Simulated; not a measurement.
**Br_O (0) in a 120-atom cell of Al2O3 (R-3c)**

How does the lattice of Al2O3 (R-3c) respond to Br_O at charge 0, and which states lie at the filling edge? The model is a cell of 120 host atoms with 1 O taken out and 1 Br put in.

Calculated with an electronic-structure code; plane-wave PAW DFT, PBEsol; relaxation and single points of a defect supercell.

## (1) Starting point

The cell holds 120 atoms: 48 Al, 71 O and 1 Br. Its edges and angles: a = 9.548 Å, b = 9.548 Å, c = 13.015 Å, α = 90.0°, β = 90.0°, γ = 120.0°. It derives from Al2O3 (space group R-3c). Nearest the centre at fractional (0.680, 0.514, 0.583): Br107 at 0.00 Å, Al65 at 1.86 Å, Al91 at 1.86 Å, Al99 at 1.97 Å, Al102 at 1.97 Å, O120 at 2.53 Å, O117 at 2.53 Å, O80 at 2.62 Å.

The host's dielectric constants go in as inputs: (3.30, 3.30, 3.26) for the electrons alone, (9.72, 9.72, 11.81) with the ions, computed on the host (DFPT, PBEsol).

The cell's shortest repeat is 9.5 Å.

The run is spin-polarised, with the moment locked to 1 μB.

## (2) Relaxing the atoms, PBEsol

Each atom starts 0.03 Å or so off its site in a random direction: a symmetric start keeps its symmetry, and would miss off-centre moves and Jahn–Teller distortions. Forces are taken at one point at (¼, ¼, ¼). The electron count is odd, so at least one spin is unpaired; this run locks the moment at 1 μB.

The input, q0_M1.relax/input.yaml:

```yaml
crystal:
  lattice:
    - [4.77386743, 0.0, 0.0]
    - [-2.38693371, 4.13429047, 0.0]
    - [0.0, 0.0, 13.01480708]
  atoms:
    - { symbol: Al, position: [0.0, 0.0, 0.64792089] }
    - { symbol: Al, position: [0.33333333, 0.66666667, 0.31458755] }
    - { symbol: Al, position: [0.66666667, 0.33333333, 0.98125422] }
    - { symbol: Al, position: [0.0, 0.0, 0.85207911] }
    - { symbol: Al, position: [0.33333333, 0.66666667, 0.51874578] }
    - { symbol: Al, position: [0.66666667, 0.33333333, 0.18541245] }
    - { symbol: Al, position: [0.0, 0.0, 0.14792089] }
    - { symbol: Al, position: [0.33333333, 0.66666667, 0.81458755] }
    - { symbol: Al, position: [0.66666667, 0.33333333, 0.48125422] }
    - { symbol: Al, position: [0.0, 0.0, 0.35207911] }
    - { symbol: Al, position: [0.33333333, 0.66666667, 0.01874578] }
    - { symbol: Al, position: [0.66666667, 0.33333333, 0.68541245] }
    - { symbol: O, position: [0.02747357, 0.66666667, 0.41666667] }
    - { symbol: O, position: [0.3608069, 0.33333333, 0.08333333] }
    - { symbol: O, position: [0.69414023, 0.0, 0.75] }
    - { symbol: O, position: [0.02747357, 0.3608069, 0.91666667] }
    - { symbol: O, position: [0.3608069, 0.02747357, 0.58333333] }
    - { symbol: O, position: [0.69414023, 0.69414023, 0.25] }
    - { symbol: O, position: [0.30585977, 0.30585977, 0.75] }
    - { symbol: O, position: [0.6391931, 0.97252643, 0.41666667] }
    - { symbol: O, position: [0.97252643, 0.6391931, 0.08333333] }
    - { symbol: O, position: [0.0, 0.69414023, 0.75] }
    - { symbol: O, position: [0.33333333, 0.3608069, 0.41666667] }
    - { symbol: O, position: [0.66666667, 0.02747357, 0.08333333] }
    - { symbol: O, position: [0.0, 0.30585977, 0.25] }
    - { symbol: O, position: [0.33333333, 0.97252643, 0.91666667] }
    - { symbol: O, position: [0.66666667, 0.6391931, 0.58333333] }
    - { symbol: O, position: [0.30585977, 0.0, 0.25] }
    - { symbol: O, position: [0.6391931, 0.66666667, 0.91666667] }
    - { symbol: O, position: [0.97252643, 0.33333333, 0.58333333] }
  supercell: [2, 2, 1]
  defects: [{ substitution: { at: 106, symbol: Br } }]
basis:
  ecutwfc: 420
  xc_grid: 2
hamiltonian:
  xc: pbesol
kpoints:
  mp_grid: { grid: [1, 1, 1], shift: [0.25, 0.25, 0.25] }
magnetization:
  spin_polarized: true
  initial_magnetization: 1
  spin_locking: { lock_magnetization: hard }
scf:
  occupations: { method: fixed }
  max_iter: 100
output:
  forces: true
  charged_corrections: { epsilon: [3.3, 3.3, 3.26], static_epsilon: [9.72, 9.72, 11.81] }
relax:
  f_tol: 0.02
  max_steps: 80
  random_displacement: { amplitude: 0.03, seed: 347 }
checkpoint:
  write: "../q0_M1.relax.run"
  compress: false
  write_wavefunctions: true
  write_every: 100000
```

The run is started by

```bash
dft run input.yaml --threads 4 --pin off --max-ram 6594MiB --backend cpu --events-out ev --progress --plain --runs-dir out
```

Numbers of over 12 decimals in the logs are rounded to 6 here.

Output:

```text
[... repeated set-up lines and file paths are left out, and long positions are rounded to six places ...]
Engine: dft, aarch64-unknown-linux-gnu
Pseudopotentials: kind: paw
Pseudopotential: Al, paw, valence charge 3, recommended cutoff 420 eV (normal), Al.paw
Pseudopotential: O, paw, valence charge 6, recommended cutoff 420 eV (normal), O.paw
Pseudopotential: Br, paw, valence charge 7, recommended cutoff 420 eV (normal), Br.paw
Functional definition: PBEsol
  exchange = pbesol_x
  correlation = pbesol_c
Crystal: 120 atoms, lattice volume = 1027.470 Å³
Basis set: ecut = 420 eV, 20023 PW (Γ), exchange–correlation on 128×128×180 points (8 copies of the dense FFT grid, shifted against one another)
Bands: 409, of which v1, the nominal top of the filled ones, is band 289 counted from 1 (288 counted from 0)
Symmetry: 1 space group operations
k-points: 1
Non-local potential: Al, projectors of the file, l = 0: 2, l = 1: 2, l = 2: 1
Non-local potential: O, projectors of the file, l = 0: 2, l = 1: 2, l = 2: 1
Non-local potential: Br, projectors of the file, l = 0: 2, l = 1: 2, l = 2: 2
PAW form: soft (Blöchl's): semilocal exchange-correlation on the pseudo side does not see the compensation charge
PAW frozen core: Al, regenerated for the run's functional, and the local potential with it (the file was generated under x = pbe(κ = 0.804, μ = 0.219515), c = pbe(β = 0.066725))
PAW frozen core: O, regenerated for the run's functional, and the local potential with it (the file was generated under x = pbe(κ = 0.804, μ = 0.219515), c = pbe(β = 0.066725))
PAW frozen core: Br, regenerated for the run's functional, and the local potential with it (the file was generated under x = pbe(κ = 0.804, μ = 0.219515), c = pbe(β = 0.066725))
PAW one-centre angular grid: Al, 110 points (default); XC on 64 Gauss nodes
PAW one-centre angular grid: O, 110 points (default); XC on 64 Gauss nodes
PAW one-centre angular grid: Br, 110 points (default); XC on 64 Gauss nodes
Initial density: superposition of atomic densities (chi_scale 0.1, normalization cell, long waves kept (reshape's long-wave potential 0.36 eV rms))
Starting moments: Σ|m| = 1 μB on 120 of 120 sites
Initial wavefunctions: pseudopotential atomic-orbital guess
Functional: x = pbesol(κ = 0.804, μ = 0.123457), c = pbesol(β = 0.046)
SCF iter   1: F=—  HF=-67943.004285 eV  |F-HF|=—  |Δ(HF+E_count)|=         —  Δρ=5.73e-2 (↑5.69e-2 ↓5.73e-2)  dr2=1.31e2  dr2_m=4.87e-2  M=1.000 μB ∫|m|=1.001 μB  β_m=0.30  ethr=3.10e-3  ⟨swp⟩=5.0  Hψ=2650  notcnv=0  defer=236
preconditioner: auto → Resta (q_TF=auto, 2.478 Å⁻¹)  ε∞=3.3  [insulator: Δε(μ)=0.117 eV  Ē_g=18.333 eV  n_scr=286 (ndim 8)  ℏωp=27.8 eV  f_vac=0.000  ε∞_Penn≈3.3]
spin=Collinear: Resta preconditioning applied to the charge; magnetization (m = ρ↑ − ρ↓) channel mixes plain (no charge-response kernel on spin).
SCF iter   2: F=—  HF=-67913.050624 eV  |F-HF|=—  |Δ(HF+E_count)|=    3.00e1  Δρ=2.83e-2 (↑2.82e-2 ↓2.83e-2)  dr2=3.29e1  dr2_m=4.99e-2  M=1.000 μB ∫|m|=1.006 μB  β_m=0.43  ethr=3.10e-3  ⟨swp⟩=2.0  Hψ=1378  notcnv=0  defer=226
SCF iter   3: F=—  HF=-67904.326258 eV  |F-HF|=—  |Δ(HF+E_count)|=    8.72e0  Δρ=1.26e-2 (↑1.26e-2 ↓1.25e-2)  dr2=3.74e0  dr2_m=3.48e-2  M=1.000 μB ∫|m|=1.035 μB  β_m=0.60  ethr=3.10e-3  ⟨swp⟩=3.0  Hψ=1180  notcnv=0  defer=235
SCF iter   4: F=—  HF=-67903.830864 eV  |F-HF|=—  |Δ(HF+E_count)|=   4.95e-1  Δρ=6.97e-3 (↑6.97e-3 ↓4.24e-3)  dr2=1.80e0  dr2_m=6.39e-2  M=1.000 μB ∫|m|=1.047 μB  β_m=0.58  ethr=6.48e-4  ⟨swp⟩=3.0  Hψ=1169  notcnv=0  defer=232
SCF iter   5: F=—  HF=-67903.643189 eV  |F-HF|=—  |Δ(HF+E_count)|=   1.88e-1  Δρ=1.11e-3 (↑1.11e-3 ↓7.35e-4)  dr2=3.49e-2  dr2_m=1.79e-3  M=1.000 μB ∫|m|=1.025 μB  β_m=0.68  ethr=3.12e-4  ⟨swp⟩=3.0  Hψ=1058  notcnv=0  defer=237
SCF iter   6: F=—  HF=-67903.648449 eV  |F-HF|=—  |Δ(HF+E_count)|=   5.26e-3  Δρ=4.31e-4 (↑4.31e-4 ↓3.82e-4)  dr2=5.82e-3  dr2_m=2.37e-4  M=1.000 μB ∫|m|=1.026 μB  β_m=0.74  ethr=6.06e-6  ⟨swp⟩=3.0  Hψ=1178  notcnv=0  defer=237
SCF iter   7: F=—  HF=-67903.650635 eV  |F-HF|=—  |Δ(HF+E_count)|=   2.19e-3  Δρ=1.71e-4 (↑1.71e-4 ↓1.54e-4)  dr2=9.93e-4  dr2_m=2.23e-5  M=1.000 μB ∫|m|=1.028 μB  β_m=0.69  ethr=1.01e-6  ⟨swp⟩=2.0  Hψ=1375  notcnv=0  defer=237
SCF iter   8: F=—  HF=-67903.650685 eV  |F-HF|=—  |Δ(HF+E_count)|=   5.04e-5  Δρ=7.85e-5 (↑7.85e-5 ↓4.35e-5)  dr2=2.41e-4  dr2_m=1.06e-5  M=1.000 μB ∫|m|=1.028 μB  β_m=0.77  ethr=1.72e-7  ⟨swp⟩=2.0  Hψ=1110  notcnv=0  defer=237
SCF iter   9: F=—  HF=-67903.650713 eV  |F-HF|=—  |Δ(HF+E_count)|=   2.78e-5  Δρ=2.95e-5 (↑2.95e-5 ↓2.70e-5)  dr2=3.11e-5  dr2_m=8.76e-7  M=1.000 μB ∫|m|=1.028 μB  β_m=0.71  ethr=4.18e-8  ⟨swp⟩=2.0  Hψ=999  notcnv=0  defer=237
SCF iter  10: F=—  HF=-67903.650713 eV  |F-HF|=—  |Δ(HF+E_count)|=   3.77e-8  Δρ=1.98e-5 (↑1.98e-5 ↓5.34e-6)  dr2=1.65e-5  dr2_m=9.06e-7  M=1.000 μB ∫|m|=1.028 μB  β_m=0.84  ethr=1.73e-9  ⟨swp⟩=4.0  Hψ=2200  notcnv=0
SCF iter  11: F=—  HF=-67903.650713 eV  |F-HF|=—  |Δ(HF+E_count)|=   2.93e-7  Δρ=8.84e-6 (↑8.84e-6 ↓2.48e-6)  dr2=3.04e-6  dr2_m=1.69e-7  M=1.000 μB ∫|m|=1.028 μB  β_m=0.74  ethr=1.73e-9  ⟨swp⟩=4.0  Hψ=2007  notcnv=0
SCF iter  12: F=-67903.650712 eV  HF=-67903.650712 eV  |F-HF|=3.93e-7  |Δ(HF+E_count)|=   1.47e-7  Δρ=3.37e-6 (↑3.37e-6 ↓7.81e-7)  dr2=4.81e-7  dr2_m=2.57e-8  M=1.000 μB ∫|m|=1.028 μB  ethr=5.27e-10  ⟨swp⟩=2.0  Hψ=1403  notcnv=0
SCF 1 converged in 12 iterations: F = -67903.650712 eV  dr2 = 4.81e-7
  greatest PAW one-centre occupation: 0.936 electrons in one spin orbital (limit 2), on the Br atom at site 106 (counted from 0), in its partial waves of l = 0
relax step   1: F+E_penalty+E_count = -67903.65071205 eV  Δ(F+E_penalty+E_count) = +0.000e0 eV  max|allowed force component| = 1.343e1 eV/Å  Δτ_max = 0.0000 Å  (12 SCF iters, dr2 threshold 1.00e-5 eV, accepted)
[... the SCF cycles and remarks between the steps are left out from here to the last step ...]
relax step   2: F+E_penalty+E_count = -67909.60927062 eV  Δ(F+E_penalty+E_count) = -5.959e0 eV  max|allowed force component| = 5.308e0 eV/Å  Δτ_max = 0.1948 Å  (5 SCF iters, dr2 threshold 1.00e-4 eV, accepted)
relax step   3: F+E_penalty+E_count = -67911.89934281 eV  Δ(F+E_penalty+E_count) = -2.290e0 eV  max|allowed force component| = 7.887e-1 eV/Å  Δτ_max = 0.2000 Å  (5 SCF iters, dr2 threshold 1.00e-4 eV, accepted)
relax step   4: F+E_penalty+E_count = -67911.90255835 eV  Δ(F+E_penalty+E_count) = -3.216e-3 eV  max|allowed force component| = 8.166e-1 eV/Å  Δτ_max = 0.0939 Å  (6 SCF iters, dr2 threshold 3.89e-5 eV, accepted)
relax step   5: F+E_penalty+E_count = -67912.07029623 eV  Δ(F+E_penalty+E_count) = -1.677e-1 eV  max|allowed force component| = 5.479e-2 eV/Å  Δτ_max = 0.0531 Å  (5 SCF iters, dr2 threshold 4.17e-5 eV, accepted)
SCF iter   1: F=—  HF=-67912.070376 eV  |F-HF|=—  |Δ(HF+E_count)|=         —  Δρ=1.05e-4 (↑1.03e-4 ↓1.05e-4)  dr2=4.16e-4  dr2_m=5.26e-7  M=1.000 μB ∫|m|=1.015 μB  β_m=0.30  ethr=1.25e-6  ⟨swp⟩=5.0  Hψ=1573  notcnv=0  defer=237
SCF iter   2: F=—  HF=-67912.070303 eV  |F-HF|=—  |Δ(HF+E_count)|=   7.30e-5  Δρ=7.13e-5 (↑6.94e-5 ↓7.13e-5)  dr2=1.88e-4  dr2_m=3.64e-7  M=1.000 μB ∫|m|=1.015 μB  β_m=0.59  ethr=7.21e-8  ⟨swp⟩=1.5  Hψ=835  notcnv=0  defer=237
SCF iter   3: F=—  HF=-67912.070233 eV  |F-HF|=—  |Δ(HF+E_count)|=   6.99e-5  Δρ=1.63e-5 (↑1.63e-5 ↓1.61e-5)  dr2=7.09e-6  dr2_m=3.00e-8  M=1.000 μB ∫|m|=1.015 μB  β_m=0.59  ethr=3.27e-8  ⟨swp⟩=2.0  Hψ=1021  notcnv=0  defer=232
SCF iter   4: F=—  HF=-67912.071257 eV  |F-HF|=—  |Δ(HF+E_count)|=   1.02e-3  Δρ=5.32e-6 (↑5.32e-6 ↓5.18e-6)  dr2=7.71e-7  dr2_m=3.37e-9  M=1.000 μB ∫|m|=1.015 μB  β_m=0.75  ethr=1.23e-9  ⟨swp⟩=3.0  Hψ=1554  notcnv=0  defer=232
SCF iter   5: F=-67912.071257 eV  HF=-67912.071257 eV  |F-HF|=4.55e-8  |Δ(HF+E_count)|=   1.07e-8  Δρ=1.54e-6 (↑1.54e-6 ↓1.50e-6)  dr2=6.65e-8  dr2_m=9.42e-11  M=1.000 μB ∫|m|=1.015 μB  ethr=1.73e-11  ⟨swp⟩=4.0  Hψ=2409  notcnv=0
SCF 6 converged in 5 iterations: F = -67912.071257 eV  dr2 = 6.65e-8
relax step   6: F+E_penalty+E_count = -67912.07125701 eV  Δ(F+E_penalty+E_count) = -9.608e-4 eV  max|allowed force component| = 9.977e-3 eV/Å  Δτ_max = 0.0048 Å  (5 SCF iters, accepted)
NSCF: frozen V_eff on 1 k-points
the band table was solved once a step of the walk had ended and its energy, with any forces and stress, was formed, with the checks that follow a solve (4168 applications of the Hamiltonian). They found nothing against the state; [...]
SCF converged after 5 iterations
Magnetization: 1.0000 μB (289.0000 up, 288.0000 down)
Absolute magnetization: 1.0150 μB (∫|ρ↑−ρ↓|, with the PAW one-centre terms)
Spin contamination: 0.0001 ħ² per cell (⟨S²⟩ above its minimum at these occupations)
Per-site moments (μB) at R_I (Å): [(0.00229485, 0.755440), (0.0023257, 0.763639), (0.00195118, 0.763106), [... 117 left out ...]
Free energy (F): -67912.071257 eV
Harris-Foulkes:  -67912.071257 eV  (|F-HF|=4.55e-8)
Internal energy: -67912.071257 eV  (E = F + TS)
E sigma→0 (E₀):  -67912.071257 eV
Fermi energy:    14.746134 (↑ 14.746134, ↓ 7.868040) eV
--- Per-component energies (eV) ---
  E_band       = 798.590631
  E_kinetic    = 14133.925270
  E_local      = -23514.243948  (includes V_loc(G=0)·N_el)
  E_nonlocal   = 3950.576978
  E_hartree    = 8671.512714
  E_xc         = -7472.880175
  E_vxc        = -8339.446036  (∫ρ·V_xc dr)
  E_paw        = -34894.671148  (= ΣΔE_a)
  E_vpaw       = -2775.428836  (= ΣTr[D̂ρ^β])
  E_aug_tail   = 0.179096  (compensation charges beyond the density's cutoff)
  E_ewald      = -28789.986429
  E_core_change = 3.516385  (= ΣΔE_core)
  E_smearing   = -0.000000  (= −TS)
  E_closure    = 0.000000  (closes the sum)
  Σ components = -67912.071257   (vs F -67912.071257, Δ=0.00e0)
--- Forces (eV/Å), atoms counted from 1 ---
  atom   1  Al    -0.00269162    -0.00066577     0.00113352
  atom   2  Al    -0.00044513    -0.00041407    -0.00080798
  [... 62 atoms left out ...]
  atom  65  Al     0.00903093    -0.00464805    -0.00247088
  [... 7 atoms left out ...]
  atom  73  O      0.00276681    -0.00006899    -0.00272177
  [... 6 atoms left out ...]
  atom  80  O     -0.00055862    -0.00582639    -0.00091964
  [... 10 atoms left out ...]
  atom  91  Al    -0.00997724     0.00364916     0.00446459
  [... 7 atoms left out ...]
  atom  99  Al     0.00201326     0.00148885    -0.00505393
  [... 2 atoms left out ...]
  atom 102  Al     0.00171677     0.00452426     0.00293704
  [... 4 atoms left out ...]
  atom 107  Br     0.00471696    -0.00088136     0.00324086
  [... 1 atom left out ...]
  atom 109  O     -0.00067571    -0.00070992    -0.00292975
  [... 7 atoms left out ...]
  atom 117  O     -0.00263646    -0.00327434    -0.00007568
  [... 2 atoms left out ...]
  atom 120  O     -0.00311794    -0.00288519     0.00660291
  max |Σ_I F_I| component: 1.52e-5 eV/Å
--- Band table (eV) ---
  k-point 0 ↑: bands = ["-11.2297", "-11.0154", "-10.9552", "-10.9366", [... 401 left out ...] "20.9149", "20.9462", "20.9782", "20.9970"]
  k-point 0 ↓: bands = ["-11.2181", "-11.0039", "-10.9438", "-10.9252", [... 401 left out ...] "20.9400", "20.9708", "21.0039", "21.0236"]
--- Relaxed structure (6 steps of the walk, 6 accepted, 0 SCFs on fresh bases) ---
  F+E_penalty+E_count = -67912.07125701 eV   max|allowed force component| = 9.977e-3 eV/Å
  atoms:
    - { symbol: Al, position: [0.001509, 0.004442, 0.648025] }
    - { symbol: Al, position: [0.169525, 0.333557, 0.313449] }
    [... 62 atoms left out ...]
    - { symbol: Al, position: [0.662242, 0.291350, 0.503532] }
    [... 7 atoms left out ...]
    - { symbol: O, position: [0.513460, 0.322231, 0.411700] }
    [... 6 atoms left out ...]
    - { symbol: O, position: [0.821062, 0.480694, 0.412086] }
    [... 10 atoms left out ...]
    - { symbol: Al, position: [0.457730, 0.495603, 0.663101] }
    [... 7 atoms left out ...]
    - { symbol: Al, position: [0.850696, 0.676321, 0.468528] }
    [... 2 atoms left out ...]
    - { symbol: Al, position: [0.842960, 0.684145, 0.698120] }
    [... 4 atoms left out ...]
    - { symbol: Br, position: [0.661003, 0.494460, 0.583387] }
    [... 1 atom left out ...]
    - { symbol: O, position: [0.647389, 0.654522, 0.754642] }
    [... 7 atoms left out ...]
    - { symbol: O, position: [0.835855, 0.821094, 0.585421] }
    [... 2 atoms left out ...]
    - { symbol: O, position: [0.987659, 0.669306, 0.581344] }
```

Run time: 5.6 min. Hardware: 4 threads of Arm Neoverse V1, shared host; peak memory 4.5 GiB; 22 min of CPU time.

Step by step:

| step | energy less that of the first step (eV) | largest force component (eV/Å) |
| --- | --- | --- |
| 1 | 0.0000 | 13.4309 |
| 2 | -5.9586 | 5.3082 |
| 3 | -8.2486 | 0.7887 |
| 4 | -8.2518 | 0.8166 |
| 5 | -8.4196 | 0.0548 |
| 6 | -8.4205 | 0.0100 |

The atoms that moved most (Å, from the sites as typed, ahead of the random displacement):

| atom | dx | dy | dz | length |
| --- | --- | --- | --- | --- |
| Al91 | -0.382 | -0.036 | 0.197 | 0.431 |
| Al65 | 0.159 | -0.347 | -0.198 | 0.430 |
| Al99 | 0.121 | 0.080 | -0.166 | 0.220 |
| Al102 | 0.009 | 0.145 | 0.165 | 0.220 |
| O45 | -0.159 | 0.065 | 0.110 | 0.204 |
| O83 | 0.136 | -0.105 | -0.109 | 0.204 |
| Br107 | -0.092 | -0.159 | 0.000 | 0.184 |
| Al42 | -0.110 | 0.072 | 0.022 | 0.133 |

The largest force component ends at 0.0100 eV/Å, within the tolerance of 0.02 eV/Å. The energy fell by 8.42 eV, counted from the randomly displaced start.

Neighbours of Br107 at the end:

| atom | distance (Å) |
| --- | --- |
| Al65 | 2.205 |
| Al91 | 2.206 |
| Al102 | 2.320 |
| Al99 | 2.321 |
| O117 | 2.703 |
| O120 | 2.703 |
| O73 | 2.714 |
| O82 | 2.714 |
| O109 | 2.742 |
| O80 | 2.743 |

(Continued in part 2 of 2.)

[Logs are printed without paths, hosts, clocks, repeated set-up lines and the standing remarks that a program may print on its own settings, such as how far it seeks lower states.]

[Hosts, paths, dates, database ids (printed as entryN), source tags and the programs' standing remarks are cut or masked in the printed files.]

[A defect's name tells the site on which it was built; relaxed atoms can leave that site.]

[For some hosts the program warned that the k-mesh of the response run may be too coarse for force constants and the static dielectric constant; such warnings are not shown here.]
